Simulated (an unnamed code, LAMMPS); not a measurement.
# Site preference of C in place of Si in glassy 72SiO2-17Al2O3-6BaO-6ZnO (mol %) (116 atoms)

At which site of glassy 72SiO2-17Al2O3-6BaO-6ZnO (mol %) (116 atoms) does C in place of Si cost least, and what about the site decides it?

Main program and level: unnamed code; Kohn-Sham DFT, PBEsol, PAW (set soft_2), plane waves.

**1. Starting point**

The cell holds 116 atoms: 26 Si, 12 Al, 2 Ba, 2 Zn and 74 O. Cell: a = 11.087 Å, b = 11.087 Å, c = 11.087 Å, α = 90.0°, β = 90.0°, γ = 90.0°. 116 atoms (26 Si, 12 Al, 2 Ba, 2 Zn, 74 O) placed at random at 3.22 g/cm³, melted at 4000 K for 10 ps at fixed volume with the Morse and Coulomb pair potential with partial charges (Pedone, Malavasi, Menziani, Cormack and Segre, J. Phys. Chem. B 110, 11780 (2006)). Quenched from 4000 K to 300 K at 50 K/ps and fixed volume, held 5 ps.

Limits known from the start: The quench rate of 50 K/ps far exceeds what a furnace or splat quench reaches, so expect more defects and frozen-in strain than in a real sample. The network of bonds at the start is that of the classical potential that made the cell, and needn't be the one that DFT or experiment would give. The Brillouin zone is sampled at Γ only, in a cell whose shortest periodic width is 11 Å. Spin–orbit coupling is left out, which matters for the levels of the heavy elements.

**2. Single point at the start**

A single point comes first, to see the forces before anything moves.

The input, input.yaml:

```yaml
crystal:
  lattice:
    - [11.0867, 0.0, 0.0]
    - [0.0, 11.0867, 0.0]
    - [0.0, 0.0, 11.0867]
  atoms:
    - { symbol: Si, position: [0.40673, 0.89359, 0.7606] }
    - { symbol: Si, position: [0.37715, 0.49067, 0.98967] }
    - { symbol: Si, position: [0.71934, 0.94286, 0.63085] }
    - { symbol: Si, position: [0.26999, 0.76199, 0.04247] }
    - { symbol: Si, position: [0.9458, 0.46552, 0.91788] }
    - { symbol: Si, position: [0.94714, 0.50806, 0.48508] }
    - { symbol: Si, position: [0.97427, 0.88505, 0.43672] }
    - { symbol: Si, position: [0.71791, 0.38611, 0.1232] }
    - { symbol: Si, position: [0.76168, 0.9937, 0.2827] }
    - { symbol: Si, position: [0.38223, 0.14531, 0.54302] }
    - { symbol: Si, position: [0.19784, 0.894, 0.26748] }
    - { symbol: Si, position: [0.13239, 0.85804, 0.82747] }
    - { symbol: Si, position: [0.11293, 0.07916, 0.54194] }
    - { symbol: Si, position: [0.91645, 0.00765, 0.05163] }
    - { symbol: Si, position: [0.18192, 0.47593, 0.81498] }
    - { symbol: Si, position: [0.60433, 0.7238, 0.5088] }
    - { symbol: Si, position: [0.05778, 0.24933, 0.09252] }
    - { symbol: Si, position: [0.72027, 0.62665, 0.02545] }
    - { symbol: Si, position: [0.20811, 0.60986, 0.58578] }
    - { symbol: Si, position: [0.70393, 0.24613, 0.34532] }
    - { symbol: Si, position: [0.90219, 0.57192, 0.21795] }
    - { symbol: Si, position: [0.79251, 0.53443, 0.71078] }
    - { symbol: Si, position: [0.353, 0.83039, 0.49807] }
    - { symbol: Si, position: [0.50415, 0.86868, 0.1022] }
    - { symbol: Si, position: [0.39978, 0.41921, 0.50168] }
    - { symbol: Si, position: [0.50448, 0.14124, 0.89809] }
    - { symbol: Al, position: [0.54148, 0.40011, 0.76436] }
    - { symbol: Al, position: [0.75264, 0.23956, 0.86607] }
    - { symbol: Al, position: [0.66231, 0.71746, 0.2661] }
    - { symbol: Al, position: [0.49101, 0.0751, 0.30161] }
    - { symbol: Al, position: [0.6312, 0.20588, 0.60722] }
    - { symbol: Al, position: [0.92974, 0.77075, 0.6663] }
    - { symbol: Al, position: [0.99652, 0.25778, 0.36009] }
    - { symbol: Al, position: [0.92842, 0.04172, 0.77228] }
    - { symbol: Al, position: [0.46305, 0.35896, 0.23044] }
    - { symbol: Al, position: [0.31461, 0.1449, 0.12529] }
    - { symbol: Al, position: [0.69067, 0.94637, 0.8956] }
    - { symbol: Al, position: [0.56736, 0.65254, 0.79961] }
    - { symbol: Ba, position: [0.23102, 0.16364, 0.82837] }
    - { symbol: Ba, position: [0.20981, 0.52058, 0.27783] }
    - { symbol: Zn, position: [0.9695, 0.29261, 0.69522] }
    - { symbol: Zn, position: [0.01118, 0.7158, 0.02256] }
    - { symbol: O, position: [0.78642, 0.667, 0.16312] }
    - { symbol: O, position: [0.05868, 0.95537, 0.531] }
    - { symbol: O, position: [0.09142, 0.1497, 0.41928] }
    - { symbol: O, position: [0.44658, 0.01942, 0.8244] }
    - { symbol: O, position: [0.25606, 0.09048, 0.58039] }
    - { symbol: O, position: [0.66163, 0.91544, 0.75612] }
    - { symbol: O, position: [0.06591, 0.86069, 0.32692] }
    - { symbol: O, position: [0.19535, 0.22945, 0.07086] }
    - { symbol: O, position: [0.88231, 0.18717, 0.80714] }
    - { symbol: O, position: [0.67829, 0.28244, 0.73525] }
    - { symbol: O, position: [0.46802, 0.75979, 0.45032] }
    - { symbol: O, position: [0.06311, 0.5434, 0.8854] }
    - { symbol: O, position: [0.6428, 0.11806, 0.89689] }
    - { symbol: O, position: [0.4178, 0.4133, 0.10118] }
    - { symbol: O, position: [0.26229, 0.88414, 0.7913] }
    - { symbol: O, position: [0.71431, 0.07915, 0.5987] }
    - { symbol: O, position: [0.45382, 0.06935, 0.4451] }
    - { symbol: O, position: [0.03099, 0.13195, 0.64906] }
    - { symbol: O, position: [0.82329, 0.03137, 0.15985] }
    - { symbol: O, position: [0.84158, 0.50703, 0.58024] }
    - { symbol: O, position: [0.60674, 0.91706, 0.01992] }
    - { symbol: O, position: [0.31042, 0.6191, 0.03661] }
    - { symbol: O, position: [0.23878, 0.57601, 0.72818] }
    - { symbol: O, position: [0.2251, 0.7847, 0.17427] }
    - { symbol: O, position: [0.83558, 0.44369, 0.18366] }
    - { symbol: O, position: [0.65487, 0.09846, 0.31023] }
    - { symbol: O, position: [0.6491, 0.51004, 0.07326] }
    - { symbol: O, position: [0.84119, 0.24173, 0.34724] }
    - { symbol: O, position: [0.28197, 0.89256, 0.3845] }
    - { symbol: O, position: [0.74515, 0.31217, 0.00676] }
    - { symbol: O, position: [0.06061, 0.98608, 0.84174] }
    - { symbol: O, position: [0.66399, 0.64756, 0.39957] }
    - { symbol: O, position: [0.4545, 0.76434, 0.7966] }
    - { symbol: O, position: [0.92861, 0.76815, 0.5119] }
    - { symbol: O, position: [0.40967, 0.20647, 0.24353] }
    - { symbol: O, position: [0.44623, 0.42806, 0.36261] }
    [... 32 atom lines left out ...]
    - { symbol: O, position: [0.47308, 0.9655, 0.19886] }
    - { symbol: O, position: [0.8662, 0.97608, 0.38202] }
    - { symbol: O, position: [0.41267, 0.89837, 0.61595] }
    - { symbol: O, position: [0.69558, 0.87103, 0.282] }
    - { symbol: O, position: [0.48125, 0.42095, 0.61975] }
    - { symbol: O, position: [0.07247, 0.57176, 0.54809] }
kpoints:
  mp_grid: { grid: [1, 1, 1] }
hamiltonian:
  xc: pbesol
scf:
  occupations: { method: gaussian, width: 0.025 }
output:
  forces: true
```

Run with:

```
> dft run input.yaml --threads 4 --pin off --max-ram 8192MiB --backend cpu --events-out ev --progress --plain --runs-dir out
```

Numbers of over 12 decimals in the logs are rounded to 6 here.

The log of the run:

```text
[...]
Pseudopotentials: kind: paw
Pseudopotential: Si, paw, valence charge 4, recommended cutoff 420 eV (normal), Si.paw
Pseudopotential: Al, paw, valence charge 3, recommended cutoff 420 eV (normal), Al.paw
Pseudopotential: Ba, paw, valence charge 10, recommended cutoff 420 eV (normal), Ba.paw
Pseudopotential: Zn, paw, valence charge 12, recommended cutoff 420 eV (normal), Zn.paw
Pseudopotential: O, paw, valence charge 6, recommended cutoff 420 eV (normal), O.paw
[...]
Crystal: 116 atoms, lattice volume = 1362.721 Å³
Basis set: ecut = 420 eV, 26745 PW (Γ), exchange–correlation on 150×150×150 points (8 copies of the dense FFT grid, shifted against one another)
Bands: 430, of which v1, the nominal top of the filled ones, is band 314 counted from 1 (313 counted from 0)
Symmetry: 1 space group operations
Space group: P1 (ITA 1), of the structure as read, at distance tolerance 1.1e-4 Å
k-points: 1
[...]
Initial density: superposition of atomic densities (neutral atoms: chi_scale 0, normalization atom), corrected by the library's trained network
Initial wavefunctions: pseudopotential atomic-orbital guess
[...]
SCF iter   1: F=—  HF=-82364.008414 eV  |F-HF|=—  |Δ(HF+E_count)|=         —  Δρ=1.26e-2  dr2=1.72e0  ethr=1.77e-3  ⟨swp⟩=6.0  Hψ=1926  notcnv=0  defer=93
preconditioner: auto → Resta (q_TF=auto, 2.398 Å⁻¹)  ε∞=3.6  [insulator: Δε(μ)=3.381 eV  Ē_g=15.616 eV  σ=0.025 eV  W_gap=1.00  n_scr=304 (ndim 8)  ℏωp=25.1 eV  f_vac=0.070  D(μ)=0.00/eV (n_scr^D=0)  ε∞_Penn≈3.6]
SCF iter   2: F=—  HF=-82363.512598 eV  |F-HF|=—  |Δ(HF+E_count)|=   4.96e-1  Δρ=2.01e-3  dr2=4.53e-2  ethr=2.74e-4  ⟨swp⟩=2.0  Hψ=742  notcnv=0  defer=109
SCF iter   3: F=—  HF=-82363.512087 eV  |F-HF|=—  |Δ(HF+E_count)|=   5.11e-4  Δρ=1.02e-3  dr2=1.62e-2  ethr=7.21e-6  ⟨swp⟩=2.0  Hψ=568  notcnv=0  defer=43
automatic band count: iteration 3 solves 364 bands in place of 430: the levels show a gap, and the empty bands left out lie too high to hold charge; the band table lists the bands solved (type scf.n_extra_bands for more)
SCF iter   4: F=—  HF=-82363.512344 eV  |F-HF|=—  |Δ(HF+E_count)|=   2.57e-4  Δρ=6.08e-4  dr2=4.30e-3  ethr=2.58e-6  ⟨swp⟩=3.0  Hψ=571  notcnv=0  defer=43
SCF iter   5: F=—  HF=-82363.511538 eV  |F-HF|=—  |Δ(HF+E_count)|=   8.06e-4  Δρ=1.26e-4  dr2=2.31e-4  ethr=6.84e-7  ⟨swp⟩=2.0  Hψ=573  notcnv=0  defer=43
[...]
SCF iter   9: F=—  HF=-82363.509373 eV  |F-HF|=—  |Δ(HF+E_count)|=   3.53e-7  Δρ=3.91e-6  dr2=1.72e-7  ethr=1.70e-10  ⟨swp⟩=2.0  Hψ=573  notcnv=0  defer=43
SCF iter  10: F=-82363.509374 eV  HF=-82363.509374 eV  |F-HF|=2.88e-8  |Δ(HF+E_count)|=   1.09e-7  Δρ=1.44e-6  dr2=3.26e-8  ethr=1.59e-11  ⟨swp⟩=4.0  Hψ=1184  notcnv=0
SCF 1 converged in 10 iterations: F = -82363.509374 eV  dr2 = 3.26e-8
[...]
SCF converged after 10 iterations
Free energy (F): -82363.509374 eV
Harris-Foulkes:  -82363.509374 eV  (|F-HF|=2.88e-8)
Internal energy: -82363.509374 eV  (E = F + TS)
E sigma→0 (E₀):  -82363.509374 eV
Fermi energy:    6.821187 eV
--- Per-component energies (eV) ---
[...]
Σ components = -82363.509374   (vs F -82363.509374, Δ=0.00e0)
--- Forces (eV/Å), atoms counted from 1 ---
  atom   1  Si     0.08661353    -0.99722288     0.37809699
  atom   2  Si     0.78419940     2.87307971    -2.31368079
  atom   3  Si     1.37952552    -1.07265004    -0.37411429
  atom   4  Si     1.60360709    -1.37682014    -0.68495887
[...]
atom 116  O     -1.00501355     0.15064708    -0.74269545
  max |Σ_I F_I| component: 1.24e-4 eV/Å
```

Elapsed: 16 s, on 4 threads of Intel Xeon Platinum 8488C (Sapphire Rapids), shared host; peak memory 2.1 GiB.

The r.m.s. force at the start is 1.3 eV/Å.

**3. Relaxation**

With the cell held, the atoms are moved downhill towards a nearby minimum.

The input, input.yaml:

```yaml
crystal:
  lattice:
    - [11.0867, 0.0, 0.0]
    - [0.0, 11.0867, 0.0]
    - [0.0, 0.0, 11.0867]
  atoms:
    [... the 116 atom lines of step 2 ...]
kpoints:
  mp_grid: { grid: [1, 1, 1] }
hamiltonian:
  xc: pbesol
scf:
  occupations: { method: gaussian, width: 0.025 }
output:
  forces: true
relax:
  f_tol: 0.05
  max_steps: 120
```

The log of the run:

```text
[...]
Crystal: 116 atoms, lattice volume = 1362.721 Å³
Basis set: ecut = 420 eV, 26745 PW (Γ), exchange–correlation on 150×150×150 points (8 copies of the dense FFT grid, shifted against one another)
Bands: 430, of which v1, the nominal top of the filled ones, is band 314 counted from 1 (313 counted from 0)
Symmetry: 1 space group operations
[...]
k-points: 1
[...]
SCF iter   1: F=—  HF=-82364.008413 eV  |F-HF|=—  |Δ(HF+E_count)|=         —  Δρ=1.26e-2  dr2=1.72e0  ethr=1.77e-3  ⟨swp⟩=6.0  Hψ=1926  notcnv=0  defer=93
[...]
SCF iter   7: F=-82363.509372 eV  HF=-82363.509369 eV  |F-HF|=3.06e-6  |Δ(HF+E_count)|=   9.51e-6  Δρ=1.72e-5  dr2=4.13e-6  ethr=9.95e-9  ⟨swp⟩=4.0  Hψ=1298  notcnv=0
SCF 1 converged in 7 iterations: F = -82363.509372 eV  dr2 = 4.13e-6
[...]
relax step   1: F+E_penalty+E_count = -82363.50937202 eV  Δ(F+E_penalty+E_count) = +0.000e0 eV  max|allowed force component| = 5.013e0 eV/Å  Δτ_max = 0.0000 Å  (7 SCF iters, dr2 threshold 6.25e-5 eV, accepted)
[...]
relax step   2: F+E_penalty+E_count = -82367.87748873 eV  Δ(F+E_penalty+E_count) = -4.368e0 eV  max|allowed force component| = 3.071e0 eV/Å  Δτ_max = 0.1948 Å  (6 SCF iters, dr2 threshold 1.00e-4 eV, accepted)
[...]
relax step   3: F+E_penalty+E_count = -82371.15296065 eV  Δ(F+E_penalty+E_count) = -3.275e0 eV  max|allowed force component| = 1.146e0 eV/Å  Δτ_max = 0.1973 Å  (7 SCF iters, dr2 threshold 1.00e-4 eV, accepted)
relax step   4: F+E_penalty+E_count = -82371.70050834 eV  Δ(F+E_penalty+E_count) = -5.475e-1 eV  max|allowed force component| = 9.025e-1 eV/Å  Δτ_max = 0.1973 Å  (6 SCF iters, dr2 threshold 1.00e-4 eV, accepted)
relax step   5: F+E_penalty+E_count = -82372.02267368 eV  Δ(F+E_penalty+E_count) = -3.222e-1 eV  max|allowed force component| = 5.139e-1 eV/Å  Δτ_max = 0.2000 Å  (6 SCF iters, dr2 threshold 1.00e-4 eV, accepted)
relax step   6: F+E_penalty+E_count = -82372.30355448 eV  Δ(F+E_penalty+E_count) = -2.809e-1 eV  max|allowed force component| = 5.185e-1 eV/Å  Δτ_max = 0.1166 Å  (7 SCF iters, dr2 threshold 8.56e-5 eV, accepted)
relax step   7: F+E_penalty+E_count = -82372.45958234 eV  Δ(F+E_penalty+E_count) = -1.560e-1 eV  max|allowed force component| = 4.419e-1 eV/Å  Δτ_max = 0.2000 Å  (7 SCF iters, dr2 threshold 8.72e-5 eV, accepted)
relax step   8: F+E_penalty+E_count = -82372.52787443 eV  Δ(F+E_penalty+E_count) = -6.829e-2 eV  max|allowed force component| = 2.295e-1 eV/Å  Δτ_max = 0.1222 Å  (6 SCF iters, dr2 threshold 1.00e-4 eV, accepted)
relax step   9: F+E_penalty+E_count = -82372.58440560 eV  Δ(F+E_penalty+E_count) = -5.653e-2 eV  max|allowed force component| = 2.495e-1 eV/Å  Δτ_max = 0.2000 Å  (7 SCF iters, dr2 threshold 1.42e-5 eV, accepted)
relax step  10: F+E_penalty+E_count = -82372.61913485 eV  Δ(F+E_penalty+E_count) = -3.473e-2 eV  max|allowed force component| = 3.142e-1 eV/Å  Δτ_max = 0.1427 Å  (6 SCF iters, dr2 threshold 1.68e-5 eV, accepted)
relax step  11: F+E_penalty+E_count = -82372.63861664 eV  Δ(F+E_penalty+E_count) = -1.948e-2 eV  max|allowed force component| = 2.005e-1 eV/Å  Δτ_max = 0.0683 Å  (5 SCF iters, dr2 threshold 9.88e-5 eV, accepted)
relax step  12: F+E_penalty+E_count = -82372.64660169 eV  Δ(F+E_penalty+E_count) = -7.985e-3 eV  max|allowed force component| = 1.954e-1 eV/Å  Δτ_max = 0.1229 Å  (6 SCF iters, dr2 threshold 1.64e-5 eV, accepted)
relax step  13: F+E_penalty+E_count = -82372.65983332 eV  Δ(F+E_penalty+E_count) = -1.323e-2 eV  max|allowed force component| = 1.322e-1 eV/Å  Δτ_max = 0.0469 Å  (6 SCF iters, dr2 threshold 1.55e-5 eV, accepted)
relax step  14: F+E_penalty+E_count = -82372.66227425 eV  Δ(F+E_penalty+E_count) = -2.441e-3 eV  max|allowed force component| = 1.551e-1 eV/Å  Δτ_max = 0.0101 Å  (5 SCF iters, dr2 threshold 8.01e-6 eV, accepted)
relax step  15: F+E_penalty+E_count = -82372.66412713 eV  Δ(F+E_penalty+E_count) = -1.853e-3 eV  max|allowed force component| = 4.517e-2 eV/Å  Δτ_max = 0.0097 Å  (4 SCF iters, dr2 threshold 1.10e-5 eV, accepted)
[...]
relax step  16: F+E_penalty+E_count = -82372.66413028 eV  Δ(F+E_penalty+E_count) = -3.148e-6 eV  max|allowed force component| = 4.501e-2 eV/Å  Δτ_max = 0.0000 Å  (4 SCF iters, accepted)
SCF converged after 4 iterations
Free energy (F): -82372.664130 eV
[...]
Internal energy: -82372.664130 eV  (E = F + TS)
E sigma→0 (E₀):  -82372.664130 eV
Fermi energy:    6.946348 eV
[...]
--- Forces (eV/Å), atoms counted from 1 ---
  atom   1  Si    -0.01119457    -0.00198756    -0.02766224
  atom   2  Si    -0.00465403    -0.00955436    -0.00243729
  atom   3  Si     0.00811182    -0.00062723     0.00227182
  atom   4  Si    -0.02026798    -0.00078266    -0.00221257
  atom   5  Si     0.00035757    -0.00732747    -0.01177551
  atom   6  Si     0.01566055    -0.01000787    -0.01354308
  atom   7  Si    -0.00389693    -0.00930997     0.00667782
  atom   8  Si    -0.00043431    -0.00180740    -0.00479905
  atom   9  Si    -0.00527441     0.01283480     0.00056889
  atom  10  Si    -0.01406853     0.00095966    -0.00935462
  atom  11  Si     0.00322833    -0.01732772     0.00358665
  atom  12  Si    -0.00384760    -0.01352274    -0.01570509
  atom  13  Si    -0.00946691     0.00459035     0.00525722
  atom  14  Si    -0.01064585    -0.00699798     0.01995619
[...]
atom 115  O      0.00280333    -0.00060685    -0.00864104
  atom 116  O      0.00319373     0.00563777     0.01098473
  max |Σ_I F_I| component: 1.48e-4 eV/Å
--- Relaxed structure (16 steps of the walk, 16 accepted, 0 SCFs on fresh bases) ---
  F+E_penalty+E_count = -82372.66413028 eV   max|allowed force component| = 4.501e-2 eV/Å
  atoms:
    - { symbol: Si, position: [0.402054, 0.895143, 0.760292] }
    - { symbol: Si, position: [0.379537, 0.487703, 0.973897] }
    - { symbol: Si, position: [0.719549, 0.942933, 0.641855] }
    - { symbol: Si, position: [0.284887, 0.753778, 0.041001] }
[...]
- { symbol: O, position: [0.057928, 0.577109, 0.560108] }
```

The job ended after 93 s (4 threads; peak memory 2.1 GiB; 5.6 min of CPU time).

The relaxation converged after 16 steps, 9.15 eV below its start, with a largest force component of 0.045 eV/Å.

**4. Single point at the relaxed geometry**

The electronic structure is read at the final geometry, in a run of its own.

The input, input.yaml:

```yaml
crystal:
  lattice:
    - [11.0867, 0.0, 0.0]
    - [0.0, 11.0867, 0.0]
    - [0.0, 0.0, 11.0867]
  atoms:
    - { symbol: Si, position: [0.40205, 0.89514, 0.76029] }
    - { symbol: Si, position: [0.37954, 0.4877, 0.9739] }
    - { symbol: Si, position: [0.71955, 0.94293, 0.64185] }
    - { symbol: Si, position: [0.28489, 0.75378, 0.041] }
    - { symbol: Si, position: [0.95339, 0.47615, 0.92019] }
    - { symbol: Si, position: [0.94545, 0.50219, 0.49997] }
    [... 104 atom lines left out ...]
    - { symbol: O, position: [0.47159, 0.94486, 0.21691] }
    - { symbol: O, position: [0.88634, 0.98439, 0.37694] }
    - { symbol: O, position: [0.40162, 0.8978, 0.61277] }
    - { symbol: O, position: [0.71069, 0.86612, 0.27476] }
    - { symbol: O, position: [0.46808, 0.43189, 0.60985] }
    - { symbol: O, position: [0.05793, 0.57711, 0.56011] }
kpoints:
  mp_grid: { grid: [1, 1, 1] }
hamiltonian:
  xc: pbesol
scf:
  occupations: { method: gaussian, width: 0.025 }
output:
  forces: true
  stress: true
  populations: true
  dos:
    method: { smearing: { sigma: 0.1 } }
    de: 0.1
    projected: { site_lists: { Al: [Al], Ba: [Ba], O: [O], Si: [Si], Zn: [Zn] } }
  eigenvalues: true
  write_density: true
  write_potential: true
  volumetric_format: npy
  elf: true
```

The log of the run:

```text
[...]
Crystal: 116 atoms, lattice volume = 1362.721 Å³
Basis set: ecut = 420 eV, 26745 PW (Γ), exchange–correlation on 150×150×150 points (8 copies of the dense FFT grid, shifted against one another)
Bands: 430, of which v1, the nominal top of the filled ones, is band 314 counted from 1 (313 counted from 0)
Symmetry: 1 space group operations
[...]
k-points: 1
[...]
SCF iter   1: F=—  HF=-82373.179942 eV  |F-HF|=—  |Δ(HF+E_count)|=         —  Δρ=1.28e-2  dr2=1.76e0  ethr=1.77e-3  ⟨swp⟩=6.0  Hψ=1930  notcnv=0  defer=86
[...]
SCF iter  10: F=-82372.664119 eV  HF=-82372.664119 eV  |F-HF|=1.99e-8  |Δ(HF+E_count)|=   1.04e-7  Δρ=1.20e-6  dr2=2.08e-8  ethr=1.59e-11  ⟨swp⟩=22.0  Hψ=3989  notcnv=0
SCF 1 converged in 10 iterations: F = -82372.664119 eV  dr2 = 2.08e-8
[...]
SCF converged after 10 iterations
Free energy (F): -82372.664119 eV
[...]
Internal energy: -82372.664119 eV  (E = F + TS)
E sigma→0 (E₀):  -82372.664119 eV
Fermi energy:    6.946558 eV
[...]
--- Forces (eV/Å), atoms counted from 1 ---
  atom   1  Si    -0.00845358    -0.00004236    -0.02647155
  atom   2  Si    -0.00602851    -0.00855358    -0.00318241
  atom   3  Si     0.00690726     0.00063960     0.00744728
  atom   4  Si    -0.02194907    -0.00202861    -0.00150956
  atom   5  Si     0.00304645    -0.00923833    -0.01459455
  atom   6  Si     0.01474248    -0.01032590    -0.01491119
  atom   7  Si    -0.00388517    -0.01096261     0.00485474
  atom   8  Si     0.00030026    -0.00452564    -0.00904936
  atom   9  Si    -0.00480193     0.01019165     0.00054769
  atom  10  Si    -0.01041015     0.00085642    -0.00893228
  atom  11  Si     0.00368975    -0.01760684     0.00541039
  atom  12  Si    -0.00307476    -0.01453728    -0.01738124
  atom  13  Si    -0.01215856     0.00432545     0.00579700
  atom  14  Si    -0.01029718    -0.01125356     0.02047299
[...]
atom 115  O      0.00464757    -0.00059585    -0.00562978
  atom 116  O      0.00220113     0.00541887     0.01075373
  max |Σ_I F_I| component: 6.88e-5 eV/Å
--- Stress (GPa, compression-positive) ---
        3.641800      -0.232218      -1.641512
       -0.232219       3.205438       1.331451
       -1.641509       1.331450       1.197803
  P = ⅓ Tr σ = 2.6817 GPa (26.817 kbar)
--- Band table (eV) ---
[...]
--- Löwdin populations: 116 sites ---
  site symbol       q [e]
     0     Si      2.2913
     1     Si      2.2889
     2     Si      2.2974
[...]
115      O      6.7558
  spilling = 0.012198 (of n_electrons = 628.000000)
```

Elapsed: 16 s, on 4 threads; peak memory 2.2 GiB; 59 s of CPU time.

Read from the output:

```
free energy                                      : -82372.6641 eV
free energy per atom                             : -710.1092 eV/atom
SCF cycles                                       : 10
pressure                                         : 2.682 GPa
r.m.s. force component                           : 0.00829 eV/Å
longest force                                    : 0.04942 eV/Å
Fermi energy                                     : 6.947 eV
gap (highest filled to lowest empty level) : 3.716 eV
spilling of the projection                       : 0.0122
```

(Continued in part 2 of 3.)

[Logs are printed without paths, hosts, clocks, repeated set-up lines and the standing remarks that a program may print on its own settings, such as how far it seeks lower states.]

[Hosts, paths, dates, database ids (printed as entryN), source tags and the programs' standing remarks are cut or masked in the printed files.]
